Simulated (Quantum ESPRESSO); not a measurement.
Computed results, one entry a study.

## TePb (Fm-3m): modes at Γ and the response to a field

It takes space group Fm-3m (No. 225, cubic). The conventional cell has a = 6.374 Å, b = 6.374 Å, c = 6.374 Å, α = 90.00°, β = 90.00°, γ = 90.00°. Nearest to Te lie 6 Pb at 3.19 Å. Nearest to Pb lie 6 Te at 3.19 Å. Farther neighbours and most contacts between anions are not listed.

```xyz
2
Lattice="-3.1871 0.0000 3.1871 0.0000 3.1871 3.1871 -3.1871 3.1871 0.0000" Properties=species:S:1:pos:R:3 pbc="T T T"
Te   -3.1871    3.1871    3.1871
Pb    0.0000    0.0000    0.0000
```

| Quantity | Value |
| --- | --- |
| method | DFT LDA, scalar-relativistic, plane waves, GBRV ultrasoft pseudopotentials |
| program | Quantum ESPRESSO 7.5 |
| settings of one run | cutoff 50 Ry, 8×8×8 k-mesh, fixed occupations, response threshold 1.00e-18, field response on, q point (0, 0, 0) |
| notes | The field response is not converged in its k mesh. ε∞, the Born charges and what follows from them are probably not converged in the k mesh. These are harmonic frequencies at zero temperature: anharmonic shifts and linewidths and thermal expansion are left out. Spin-orbit coupling is left out, which can matter for the heavy elements here. |
| space group after relaxation | Fm-3m |
| volume per atom | 32.4 Å³ |
| gap on the k-mesh | 0.531 eV |
| highest optical zone-centre mode (no LO-TO term) | 42.6 cm⁻¹ |
| highest mode moved by the LO-TO term (probably not converged in the k mesh) | 105.7 cm⁻¹ |
| mean high-frequency dielectric constant (probably not converged in the k mesh) | 36.6 |
| largest Born charge in size (third of the trace) (probably not converged in the k mesh) | 6.00 e |
| mean static dielectric constant (probably not converged in the k mesh) | 225.2 |
| imaginary optical modes at the zone centre (no q mesh in this session) | none |

At the LDA level the optical modes of TePb (Fm-3m) at the zone centre (no LO-TO term) lie at 43 cm⁻¹. Along the directions run, the highest mode that the macroscopic field moves lies at 106 cm⁻¹.

Measured cost of this study's runs, whether or not they are used above (LDA, TePb, 2 atoms), on shared hosts:

| program | run | k-mesh | cutoff | hardware | runs | wall time |
| --- | --- | --- | --- | --- | --- | --- |
| Quantum ESPRESSO's pw.x | SCF | 6×6×6 | 50 Ry | 4 MPI ranks of Arm Neoverse V1 | 1 | 5.2 s |
| Quantum ESPRESSO's pw.x | cell relaxation | 6×6×6 | 60 Ry | 4 MPI ranks of Arm Neoverse V1 | 1 | 66 s |
| Quantum ESPRESSO's pw.x | SCF | 8×8×8 | 50 Ry | 4 MPI ranks of Arm Neoverse V1 | 1 | 15 s |
| Quantum ESPRESSO's ph.x | phonons by linear response | 8×8×8 | 50 Ry | 4 MPI ranks of Arm Neoverse V1 | 1 | 3 min |
| Quantum ESPRESSO's dynmat.x | zone-centre modes, IR and Raman | 8×8×8 | 50 Ry | 1 thread of Arm Neoverse V1 | 2 | 0.45 s each |

Each time is that of one step. Some steps read the files of earlier runs, which need not all be listed here.

[Host names and launcher messages were left out of these logs when they were recorded.]

[Logs are printed without paths, hosts, clocks, repeated set-up lines and the standing remarks that a program may print on its own settings, such as how far it seeks lower states.]

[Hosts, paths, dates, database ids (printed as entryN), source tags and the programs' standing remarks are cut or masked in the printed files.]
